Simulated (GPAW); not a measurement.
```xyz
12
Lattice="4.903 0.000 0.000 0.000 4.903 0.000 0.000 0.000 4.903" Properties=species:S:1:pos:R:3 pbc="T T T" subject="O K ELNES/XANES of IrO2 (Pa-3) from DFT" method="X-ray absorption from dipole matrix elements to empty bands, plane-wave PAW LDA (and 1 further level or step)" program="GPAW 26.7.0" settings_of_one_run="absorber element O, edge K, core hole XCH, cutoff 500 eV, 5×5×5 k-mesh, smearing width 0.1 eV, charge keyword -1 e, hole distance 4.903 Å, k mesh spectrum 7×7×7, empty bands 93, core width tabulated 0.1559 eV" cost="11 runs, 9.7 min in all on 4 MPI ranks of Intel Xeon 6975P-C (Granite Rapids), shared host (the runs of this entry)" notes="The holes are only 4.9 Å apart, so the shape is probably not converged with cell size; no larger cell was run here. The structure is a computed Materials Project entry and may be a hypothetical form." absorber_and_edge="O K, atom 5 of the ground-state input (counted from 1)" surroundings="3 Ir at 2.01 Å (trigonal planar, site symmetry 3)" highest_intensity_below_16_ev="3.1 eV above the zero, height 2.98" photon_energy_of_the_zero_with_the_added_terms="525.6 eV (raw 534.4 eV; LDA puts this hole about 4 eV below PBE, itself good to a few eV)"
Ir    0.000    0.000    0.000
Ir    0.000    2.452    2.452
Ir    2.452    0.000    2.452
Ir    2.452    2.452    0.000
O     1.716    1.716    1.716
O     3.188    4.167    0.736
O     0.736    3.188    4.167
O     4.167    0.736    3.188
O     3.188    3.188    3.188
O     1.716    0.736    4.167
O     4.167    1.716    0.736
O     0.736    4.167    1.716
```

[Logs are printed without paths, hosts, clocks, repeated set-up lines and the standing remarks that a program may print on its own settings, such as how far it seeks lower states.]

[Hosts, paths, dates, database ids (printed as entryN), source tags and the programs' standing remarks are cut or masked in the printed files.]

[Lists of maxima count a maximum above −3 eV only where it reaches 4 % of the highest in the window and stands out from its surroundings by 2 % of it (1.5 % where it reaches 55 %); shoulders and weaker maxima are passed over, and of the rest the first, up to two pre-edge ones and the few strongest are named.]
